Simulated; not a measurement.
# Germanium: band edges against volume

How do the gap and the masses of Germanium follow its volume? The cell was relaxed beforehand at this level; its volume lies 0.7 % over that of the starting entry.

Method: DFT r2SCAN, spin-orbit coupling, plane waves, PAW; PAW set soft_1.

## 1. The starting structure

Symmetry: Fd-3m, No. 227, cubic system. The conventional cell has a = 5.671 Å, b = 5.671 Å, c = 5.671 Å, α = 90.00°, β = 90.00°, γ = 90.00°. Ge has 4 Ge at 2.46 Å nearest.

## 2. Tight relaxation

The runs that follow take small differences, which need a base closer to rest than an ordinary relaxation gives.

The input, input.yaml:

```yaml
crystal:
  lattice:
    - [0.0, 2.8356555598, 2.8356555598]
    - [2.8356555598, 0.0, 2.8356555598]
    - [2.8356555598, 2.8356555598, 0.0]
  atoms:
    - { symbol: Ge, position: [0.5, 0.5, 0.5] }
    - { symbol: Ge, position: [0.75, 0.75, 0.75] }
kpoints:
  mp_grid: { grid: [8, 8, 8] }
hamiltonian:
  xc: r2scan
  pseudopotentials: { kind: paw_fr, paw: { folder: soft_1 } }
scf:
  occupations: { method: fixed }
output:
  forces: true
  stress: true
  eigenvalues: true
magnetization:
  noncollinear: true
  spin_orbit: true
relax:
  adjacent_minimum: "off"
  f_tol: 0.001
  max_steps: 60
  cell: { stress_tol: 0.01 }
```

Launch:

```
$ dft run input.yaml --threads 4 --pin off --max-ram 9216MiB --backend cpu --events-out ev --progress --plain --runs-dir out
```

Numbers of over 12 decimals in the logs are rounded to 6 here.

The program printed:

```text
Engine: dft, x86_64-unknown-linux-gnu
Pseudopotentials: kind: paw_fr
Pseudopotential: Ge, paw, valence charge 14, recommended cutoff 500 eV (meta_gga), soft_1/Ge.paw
Functional definition: r2SCAN
  parameter k0 = 0.174
  parameter k1 = 0.065
  parameter a1 = 4.9479
  exchange = r2scan_x(k0 = k0, k1 = k1, a1 = a1)
  correlation = r2scan_c
[...]
F+E_penalty+E_count = -8600.35676706 eV   max|allowed force component| = 1.156e-18 eV/Å   (the final SCF, on the basis selected at the relaxed cell)
  cell:  # Å, volume = 45.6027 Å³
    - [0.0, 2.8356555598, 2.8356555598]
    - [2.8356555598, 0.0, 2.8356555598]
    - [2.8356555598, 2.8356555598, 0.0]
  atoms:
    - { symbol: Ge, position: [0.500000, 0.500000, 0.500000] }
    - { symbol: Ge, position: [0.75, 0.75, 0.75] }
[key lines of the parts left out:]
SCF converged after 6 iterations
Magnetization: |M| = 0.0000 μB,  M = (+0.0000, +0.0000, +0.0000) μB
Free energy (F): -8600.356767 eV
Fermi energy:    8.346017 eV
P = ⅓ Tr σ = 0.0019 GPa (0.019 kbar)
```

Wall time 42 s (4 threads of Intel Xeon at 2.50GHz (Skylake/Cascade Lake), shared host); peak memory 0.68 GiB.

Little changed from the start: no atom moved by 0.005 Å and no cell edge by 0.1 %.

This step gave:

| Property | Result |
| --- | --- |
| free energy | -8600.3568 eV |
| pressure | 0.001873 GPa |
| energy per atom | -4300.1784 eV |
| volume per atom | 22.80 Å³/atom |
| VBM k | 0, 0, 0 |
| CBM k | 0, 0, 0 |
| gap on the ground-state mesh | 0.2814 eV |
| direct gap on the ground-state mesh | 0.2814 eV |

## 3. Cell, V/V0 = 1

A self-consistent run at this geometry gives its density, potential and energy.

The unstrained member of the series.

input.yaml: that of step 2 with these lines changed.

```diff
@@ -14,3 +14,3 @@
 scf:
-  occupations: { method: fixed }
+  occupations: { method: gaussian, width: 0.02 }
 output:
@@ -22,6 +22 @@
   spin_orbit: true
-relax:
-  adjacent_minimum: "off"
-  f_tol: 0.001
-  max_steps: 60
-  cell: { stress_tol: 0.01 }
```

The program printed:

```text
[...]
Crystal: 2 atoms, lattice volume = 45.603 Å³
Basis set: ecut = 500 eV, 1139 PW (Γ), exchange–correlation on 120×120×120 points (64 copies of the dense FFT grid, shifted against one another)
Bands: 36, of which v1, the nominal top of the filled ones, is band 28 counted from 1 (27 counted from 0)
[...]
k-point 0: bands = [... 24 lower, 8.3460, 8.3460, 8.3460, 8.3460, 8.6273, 8.6273, 10.8360, 10.8360, ... 4 higher]
  k-point 1: bands = [... 24 lower, 7.8090, 7.8090, 7.9951, 7.9951, 9.5470, 9.5470, 11.3729, 11.3729, ... 4 higher]
  k-point 2: bands = [... 24 lower, 7.2375, 7.2375, 7.4202, 7.4202, 9.1835, 9.1835, 12.0461, 12.0461, ... 4 higher]
  k-point 28: bands = [... 24 lower, 4.1961, 4.1961, 4.2702, 4.2702, 12.8524, 12.8524, 12.9853, 12.9853, ... 4 higher]
[key lines of the parts left out:]
SCF converged after 6 iterations
Magnetization: |M| = 0.0000 μB,  M = (+0.0000, +0.0000, +0.0000) μB
Free energy (F): -8600.356767 eV
Fermi energy:    8.487133 eV
P = ⅓ Tr σ = 0.0018 GPa (0.018 kbar)
```

Elapsed: 21 s, on 4 threads; peak memory 0.64 GiB.

The pressure is 0.00 GPa.

The run ends at a pressure of 0.00 GPa.

## 4. Band edges, V/V0 = 1

The curvature is taken from levels at small steps around each extremum, in 13 directions and at two step lengths.

input.yaml, the sections that differ from step 3:

```yaml
scf:
  occupations: { method: gaussian, width: 0.01 }
  n_extra_bands: 16
output:
  eigenvalues: true
  eigenstates:
    kpoints:
      - [0.0, 0.0, 0.0]
      - [0.0, 0.003610469, 0.003610469]
      - [0.003610469, 0.0, 0.003610469]
      - [0.003610469, 0.003610469, 0.0]
      - [0.002552987, 0.002552987, 0.005105974]
      - [-0.002552987, 0.002552987, 0.0]
      - [0.002552987, 0.005105974, 0.002552987]
      - [-0.002552987, 0.0, 0.002552987]
      [... 204 more points cut here ...]
checkpoint:
  read: start.run
  write: ck
  compress: false
  write_wavefunctions: false
  write_every: 100000
# crystal, kpoints, hamiltonian, magnetization: as in step 3
```

The program printed:

```text
[...]
Crystal: 2 atoms, lattice volume = 45.603 Å³
Basis set: ecut = 500 eV, 1139 PW (Γ), exchange–correlation on 120×120×120 points (64 copies of the dense FFT grid, shifted against one another)
Bands: 44, of which v1, the nominal top of the filled ones, is band 28 counted from 1 (27 counted from 0)
Symmetry: 48 space group operations + 48 with time reversal
[...]
k-point 0: bands = [... 24 lower, 8.3460, 8.3460, 8.3460, 8.3460, 8.6274, 8.6274, 10.8360, 10.8360, ... 12 higher]
  k-point 1: bands = [... 24 lower, 7.8090, 7.8090, 7.9951, 7.9951, 9.5471, 9.5471, 11.3729, 11.3729, ... 12 higher]
  k-point 2: bands = [... 24 lower, 7.2375, 7.2375, 7.4202, 7.4202, 9.1835, 9.1835, 12.0461, 12.0461, ... 12 higher]
  k-point 28: bands = [... 24 lower, 4.1961, 4.1961, 4.2702, 4.2702, 12.8525, 12.8525, 12.9854, 12.9854, ... 12 higher]
[key lines of the parts left out:]
SCF converged after 2 iterations
Magnetization: |M| = 0.0000 μB,  M = (+0.0000, +0.0000, +0.0000) μB
Free energy (F): -8600.356767 eV
Fermi energy:    8.486799 eV
```

Wall time 68 s (4 threads); peak memory 0.86 GiB.

Principal masses from central differences at 0.008 and 0.03 1/Å; none where several bands meet, where no mass tensor could be fitted or where the gap at the point is too small for a parabola. Band extrema:

```tsv
band	point	k1	k2	k3	valleys in the zone	degeneracy	E - E_VBM (eV)	direct gap there (eV)	m1 (m_e)	m2 (m_e)	m3 (m_e)	DOS mass of one valley (m_e)	conductivity mass (m_e)	non-parabolicity (1/eV)
conduction	Γ	0	0	0	1	2	0.2814	0.2814	0.0162	0.0162	0.0162	0.0162	0.0162	3
conduction	L	0	0	-0.5	4	2	0.3479	1.824	0.0793	0.0793	1.66	0.218	0.116	0.5
conduction	Γ-X 0.80	0	0.4017	0.4017	6	2	0.6955	3.809	0.185	0.185	0.907	0.315	0.252	-
valence	Γ	0	0	0	1	4	0	0.2814	-	-	-	-	-	-
```

The gap is 0.281 eV.

## 5. Cell, V/V0 = 0.98

The volume is imposed; shape and ions relax where symmetry leaves them free.

The cell differs from the one that the last finished run ended in (a 4.010 → 3.983 Å, b 4.010 → 3.983 Å, c 4.010 → 3.983 Å).

input.yaml, the sections that differ from step 4:

```yaml
crystal:
  lattice:
    - [0.0, 2.816623741, 2.816623741]
    - [2.816623741, 0.0, 2.816623741]
    - [2.816623741, 2.816623741, 0.0]
  atoms:
    - { symbol: Ge, position: [0.5, 0.5, 0.5] }
    - { symbol: Ge, position: [0.75, 0.75, 0.75] }
scf:
  occupations: { method: gaussian, width: 0.02 }
output:
  forces: true
  stress: true
  eigenvalues: true
# kpoints, hamiltonian, magnetization: as in step 4
# checkpoint: removed
```

The program printed:

```text
[...]
Crystal: 2 atoms, lattice volume = 44.691 Å³
Basis set: ecut = 500 eV, 1139 PW (Γ), exchange–correlation on 120×120×120 points (64 copies of the dense FFT grid, shifted against one another)
Bands: 36, of which v1, the nominal top of the filled ones, is band 28 counted from 1 (27 counted from 0)
[...]
k-point 0: bands = [... 24 lower, 8.6172, 8.6172, 8.6172, 8.6172, 9.0950, 9.0950, 11.1133, 11.1133, ... 4 higher]
  k-point 1: bands = [... 24 lower, 8.0688, 8.0688, 8.2566, 8.2566, 9.9197, 9.9197, 11.6620, 11.6620, ... 4 higher]
  k-point 2: bands = [... 24 lower, 7.4842, 7.4842, 7.6689, 7.6689, 9.5295, 9.5295, 12.3425, 12.3425, ... 4 higher]
  k-point 28: bands = [... 24 lower, 4.3664, 4.3664, 4.4412, 4.4412, 13.2069, 13.2069, 13.3404, 13.3404, ... 4 higher]
[key lines of the parts left out:]
SCF converged after 6 iterations
Magnetization: |M| = 0.0000 μB,  M = (+0.0000, +0.0000, +0.0000) μB
Free energy (F): -8600.352492 eV
Fermi energy:    8.824614 eV
P = ⅓ Tr σ = 1.5296 GPa (15.296 kbar)
```

It took 19 s on 4 threads; peak memory 0.63 GiB; 31 s of CPU time.

The pressure is 1.53 GPa.

The run ends at a pressure of 1.53 GPa.

## 6. Band edges, V/V0 = 0.98

input.yaml, the sections that differ from step 5:

```yaml
scf:
  occupations: { method: gaussian, width: 0.01 }
  n_extra_bands: 16
output:
  eigenvalues: true
  eigenstates:
    kpoints:
      - [0.0, 0.0, 0.0]
      - [0.0, 0.003586237, 0.003586237]
      - [0.003586237, 0.0, 0.003586237]
      - [0.003586237, 0.003586237, 0.0]
      - [0.002535852, 0.002535852, 0.005071705]
      - [-0.002535852, 0.002535852, 0.0]
      - [0.002535852, 0.005071705, 0.002535852]
      - [-0.002535852, 0.0, 0.002535852]
      [... 204 more points cut here ...]
checkpoint:
  read: start.run
  write: ck
  compress: false
  write_wavefunctions: false
  write_every: 100000
# crystal, kpoints, hamiltonian, magnetization: as in step 5
```

The program printed:

```text
[...]
Crystal: 2 atoms, lattice volume = 44.691 Å³
Basis set: ecut = 500 eV, 1139 PW (Γ), exchange–correlation on 120×120×120 points (64 copies of the dense FFT grid, shifted against one another)
Bands: 44, of which v1, the nominal top of the filled ones, is band 28 counted from 1 (27 counted from 0)
Symmetry: 48 space group operations + 48 with time reversal
[...]
k-point 0: bands = [... 24 lower, 8.6173, 8.6173, 8.6173, 8.6173, 9.0950, 9.0950, 11.1133, 11.1133, ... 12 higher]
  k-point 1: bands = [... 24 lower, 8.0688, 8.0688, 8.2566, 8.2566, 9.9197, 9.9197, 11.6620, 11.6620, ... 12 higher]
  k-point 2: bands = [... 24 lower, 7.4842, 7.4842, 7.6689, 7.6689, 9.5295, 9.5295, 12.3425, 12.3425, ... 12 higher]
  k-point 28: bands = [... 24 lower, 4.3664, 4.3664, 4.4412, 4.4412, 13.2069, 13.2069, 13.3404, 13.3404, ... 12 higher]
[key lines of the parts left out:]
SCF converged after 2 iterations
Magnetization: |M| = 0.0000 μB,  M = (+0.0000, +0.0000, +0.0000) μB
Free energy (F): -8600.352492 eV
Fermi energy:    8.824874 eV
```

Elapsed: 63 s, on 4 threads; peak memory 0.86 GiB; 3.3 min of CPU time.

Principal masses from central differences at 0.008 and 0.03 1/Å; none where several bands meet, where no mass tensor could be fitted or where the gap at the point is too small for a parabola. Band extrema:

```tsv
band	point	k1	k2	k3	valleys in the zone	degeneracy	E - E_VBM (eV)	direct gap there (eV)	m1 (m_e)	m2 (m_e)	m3 (m_e)	DOS mass of one valley (m_e)	conductivity mass (m_e)	non-parabolicity (1/eV)
conduction	Γ	0	0	0	1	2	0.4778	0.4778	0.025	0.025	0.025	0.025	0.025	2
conduction	L	0	0.5	0	4	2	0.4154	1.924	0.0813	0.0813	1.67	0.223	0.119	0.49
conduction	Γ-X 0.81	0	0.4028	0.4028	6	2	0.6685	3.857	0.184	0.184	0.906	0.313	0.251	-
valence	Γ	0	0	0	1	4	0	0.4778	-	-	-	-	-	-
```

The gap is 0.415 eV, +134 meV against the first member of the series.

## 7. Cell, V/V0 = 1.02

The cell differs from the one that the last finished run ended in (a 3.983 → 4.037 Å, b 3.983 → 4.037 Å, c 3.983 → 4.037 Å).

input.yaml, the sections that differ from step 6:

```yaml
crystal:
  lattice:
    - [0.0, 2.854435283, 2.854435283]
    - [2.854435283, 0.0, 2.854435283]
    - [2.854435283, 2.854435283, 0.0]
  atoms:
    - { symbol: Ge, position: [0.5, 0.5, 0.5] }
    - { symbol: Ge, position: [0.75, 0.75, 0.75] }
scf:
  occupations: { method: gaussian, width: 0.02 }
output:
  forces: true
  stress: true
  eigenvalues: true
# kpoints, hamiltonian, magnetization: as in step 6
# checkpoint: removed
```

The program printed:

```text
[...]
Crystal: 2 atoms, lattice volume = 46.515 Å³
Basis set: ecut = 500 eV, 1243 PW (Γ), exchange–correlation on 120×120×120 points (64 copies of the dense FFT grid, shifted against one another)
Bands: 36, of which v1, the nominal top of the filled ones, is band 28 counted from 1 (27 counted from 0)
[...]
k-point 0: bands = [... 24 lower, 8.0858, 8.0858, 8.0858, 8.0858, 8.1773, 8.1773, 10.5692, 10.5692, ... 4 higher]
  k-point 1: bands = [... 24 lower, 7.5598, 7.5598, 7.7442, 7.7442, 9.1893, 9.1893, 11.0947, 11.0947, ... 4 higher]
  k-point 2: bands = [... 24 lower, 7.0009, 7.0009, 7.1817, 7.1817, 8.8513, 8.8513, 11.7607, 11.7607, ... 4 higher]
  k-point 28: bands = [... 24 lower, 4.0325, 4.0325, 4.1060, 4.1060, 12.5100, 12.5100, 12.6428, 12.6428, ... 4 higher]
[key lines of the parts left out:]
SCF converged after 8 iterations
Magnetization: |M| = 0.0000 μB,  M = (+0.0000, +0.0000, +0.0000) μB
Free energy (F): -8600.352828 eV
Fermi energy:    8.132955 eV
P = ⅓ Tr σ = -1.3595 GPa (-13.595 kbar)
```

Wall time 22 s (4 threads); peak memory 0.65 GiB.

The pressure is -1.36 GPa.

The run ends at a pressure of -1.36 GPa.

## 8. Band edges, V/V0 = 1.02

input.yaml, the sections that differ from step 7:

```yaml
scf:
  occupations: { method: gaussian, width: 0.01 }
  n_extra_bands: 16
output:
  eigenvalues: true
  eigenstates:
    kpoints:
      - [0.0, 0.0, 0.0]
      - [0.0, 0.00363438, 0.00363438]
      - [0.00363438, 0.0, 0.00363438]
      - [0.00363438, 0.00363438, 0.0]
      - [0.002569895, 0.002569895, 0.005139789]
      - [-0.002569895, 0.002569895, 0.0]
      - [0.002569895, 0.005139789, 0.002569895]
      - [-0.002569895, 0.0, 0.002569895]
      [... 204 more points cut here ...]
checkpoint:
  read: start.run
  write: ck
  compress: false
  write_wavefunctions: false
  write_every: 100000
# crystal, kpoints, hamiltonian, magnetization: as in step 7
```

The program printed:

```text
[...]
Crystal: 2 atoms, lattice volume = 46.515 Å³
Basis set: ecut = 500 eV, 1243 PW (Γ), exchange–correlation on 120×120×120 points (64 copies of the dense FFT grid, shifted against one another)
Bands: 44, of which v1, the nominal top of the filled ones, is band 28 counted from 1 (27 counted from 0)
Symmetry: 48 space group operations + 48 with time reversal
[...]
k-point 0: bands = [... 24 lower, 8.0858, 8.0858, 8.0858, 8.0858, 8.1773, 8.1773, 10.5691, 10.5691, ... 12 higher]
  k-point 1: bands = [... 24 lower, 7.5598, 7.5598, 7.7442, 7.7442, 9.1893, 9.1893, 11.0947, 11.0947, ... 12 higher]
  k-point 2: bands = [... 24 lower, 7.0009, 7.0009, 7.1817, 7.1817, 8.8513, 8.8513, 11.7606, 11.7606, ... 12 higher]
  k-point 28: bands = [... 24 lower, 4.0325, 4.0325, 4.1060, 4.1060, 12.5100, 12.5100, 12.6428, 12.6428, ... 12 higher]
[key lines of the parts left out:]
SCF converged after 2 iterations
Magnetization: |M| = 0.0000 μB,  M = (+0.0000, +0.0000, +0.0000) μB
Free energy (F): -8600.352828 eV
Fermi energy:    8.131918 eV
```

Wall time 68 s (4 threads); peak memory 0.89 GiB; 3.6 min of CPU time.

Principal masses from central differences at 0.008 and 0.03 1/Å; none where several bands meet, where no mass tensor could be fitted or where the gap at the point is too small for a parabola. Band extrema:

```tsv
band	point	k1	k2	k3	valleys in the zone	degeneracy	E - E_VBM (eV)	direct gap there (eV)	m1 (m_e)	m2 (m_e)	m3 (m_e)	DOS mass of one valley (m_e)	conductivity mass (m_e)	non-parabolicity (1/eV)
conduction	Γ	0	0	0	1	2	0.0915	0.0915	-	-	-	-	-	-
conduction	L	0	0.5	0	4	2	0.2832	1.727	0.0773	0.0773	1.65	0.214	0.113	0.53
conduction	Γ-X 0.80	0	0.402	0.402	6	2	0.7206	3.766	0.187	0.187	0.908	0.317	0.254	-
valence	Γ	0	0	0	1	4	0	0.0915	-	-	-	-	-	-
```

The gap is 0.091 eV, -190 meV against the first member of the series.

## 9. Cell, V/V0 = 0.96

The cell differs from the one that the last finished run ended in (a 4.037 → 3.956 Å, b 4.037 → 3.956 Å, c 4.037 → 3.956 Å).

input.yaml, the sections that differ from step 8:

```yaml
crystal:
  lattice:
    - [0.0, 2.7973311921, 2.7973311921]
    - [2.7973311921, 0.0, 2.7973311921]
    - [2.7973311921, 2.7973311921, 0.0]
  atoms:
    - { symbol: Ge, position: [0.5, 0.5, 0.5] }
    - { symbol: Ge, position: [0.75, 0.75, 0.75] }
scf:
  occupations: { method: gaussian, width: 0.02 }
output:
  forces: true
  stress: true
  eigenvalues: true
# kpoints, hamiltonian, magnetization: as in step 8
# checkpoint: removed
```

The program printed:

```text
[...]
Crystal: 2 atoms, lattice volume = 43.779 Å³
Basis set: ecut = 500 eV, 1139 PW (Γ), exchange–correlation on 120×120×120 points (64 copies of the dense FFT grid, shifted against one another)
Bands: 36, of which v1, the nominal top of the filled ones, is band 28 counted from 1 (27 counted from 0)
[...]
k-point 1: bands = [... 24 lower, 8.3397, 8.3397, 8.5293, 8.5293, 10.3074, 10.3074, 11.9625, 11.9625, ... 4 higher]
  k-point 2: bands = [... 24 lower, 7.7415, 7.7415, 7.9283, 7.9283, 9.8897, 9.8897, 12.6505, 12.6505, ... 4 higher]
  k-point 28: bands = [... 24 lower, 4.5439, 4.5439, 4.6194, 4.6194, 13.5738, 13.5738, 13.7085, 13.7085, ... 4 higher]
[key lines of the parts left out:]
SCF converged after 6 iterations
Magnetization: |M| = 0.0000 μB,  M = (+0.0000, +0.0000, +0.0000) μB
Free energy (F): -8600.339000 eV
Fermi energy:    9.142833 eV
P = ⅓ Tr σ = 3.2433 GPa (32.433 kbar)
```

Elapsed: 20 s, on 4 threads; peak memory 0.63 GiB.

The pressure is 3.24 GPa.

The run ends at a pressure of 3.24 GPa.

## 10. Band edges, V/V0 = 0.96

input.yaml, the sections that differ from step 9:

```yaml
scf:
  occupations: { method: gaussian, width: 0.01 }
  n_extra_bands: 16
output:
  eigenvalues: true
  eigenstates:
    kpoints:
      - [0.0, 0.0, 0.0]
      - [0.0, 0.003561673, 0.003561673]
      - [0.003561673, 0.0, 0.003561673]
      - [0.003561673, 0.003561673, 0.0]
      - [0.002518483, 0.002518483, 0.005036966]
      - [-0.002518483, 0.002518483, 0.0]
      - [0.002518483, 0.005036966, 0.002518483]
      - [-0.002518483, 0.0, 0.002518483]
      [... 204 more points cut here ...]
checkpoint:
  read: start.run
  write: ck
  compress: false
  write_wavefunctions: false
  write_every: 100000
# crystal, kpoints, hamiltonian, magnetization: as in step 9
```

The program printed:

```text
[...]
Crystal: 2 atoms, lattice volume = 43.779 Å³
Basis set: ecut = 500 eV, 1139 PW (Γ), exchange–correlation on 120×120×120 points (64 copies of the dense FFT grid, shifted against one another)
Bands: 44, of which v1, the nominal top of the filled ones, is band 28 counted from 1 (27 counted from 0)
Symmetry: 48 space group operations + 48 with time reversal
[...]
k-point 0: bands = [... 24 lower, 8.9003, 8.9003, 8.9003, 8.9003, 9.5813, 9.5813, 11.4014, 11.4014, ... 12 higher]
  k-point 1: bands = [... 24 lower, 8.3397, 8.3397, 8.5293, 8.5293, 10.3074, 10.3074, 11.9625, 11.9625, ... 12 higher]
  k-point 2: bands = [... 24 lower, 7.7415, 7.7415, 7.9283, 7.9283, 9.8897, 9.8897, 12.6505, 12.6505, ... 12 higher]
  k-point 28: bands = [... 24 lower, 4.5439, 4.5439, 4.6194, 4.6194, 13.5738, 13.5738, 13.7085, 13.7085, ... 12 higher]
[key lines of the parts left out:]
SCF converged after 3 iterations
Magnetization: |M| = 0.0000 μB,  M = (+0.0000, +0.0000, +0.0000) μB
Free energy (F): -8600.339000 eV
Fermi energy:    9.143074 eV
```

It took 66 s on 4 threads; peak memory 0.84 GiB.

Principal masses from central differences at 0.008 and 0.03 1/Å; none where several bands meet, where no mass tensor could be fitted or where the gap at the point is too small for a parabola. Band extrema:

```tsv
band	point	k1	k2	k3	valleys in the zone	degeneracy	E - E_VBM (eV)	direct gap there (eV)	m1 (m_e)	m2 (m_e)	m3 (m_e)	DOS mass of one valley (m_e)	conductivity mass (m_e)	non-parabolicity (1/eV)
conduction	Γ	0	0	0	1	2	0.6809	0.6809	0.0337	0.0337	0.0337	0.0337	0.0337	1.5
conduction	L	0	0.5	0	4	2	0.4857	2.029	0.0833	0.0833	1.68	0.227	0.122	0.47
conduction	Γ-X 0.81	0	0.4031	0.4031	6	2	0.6394	3.905	0.183	0.183	0.905	0.311	0.249	-
valence	Γ	0	0	0	1	4	0	0.6809	-	-	-	-	-	-
```

The gap is 0.486 eV, +204 meV against the first member of the series.

[end of part 1 of 2]

[Launcher and loader lines and one remark on files are left out of these logs.]

[Logs are printed without paths, hosts, clocks, repeated set-up lines and the standing remarks that a program may print on its own settings, such as how far it seeks lower states.]

[Hosts, paths, dates, database ids (printed as entryN), source tags and the programs' standing remarks are cut or masked in the printed files.]
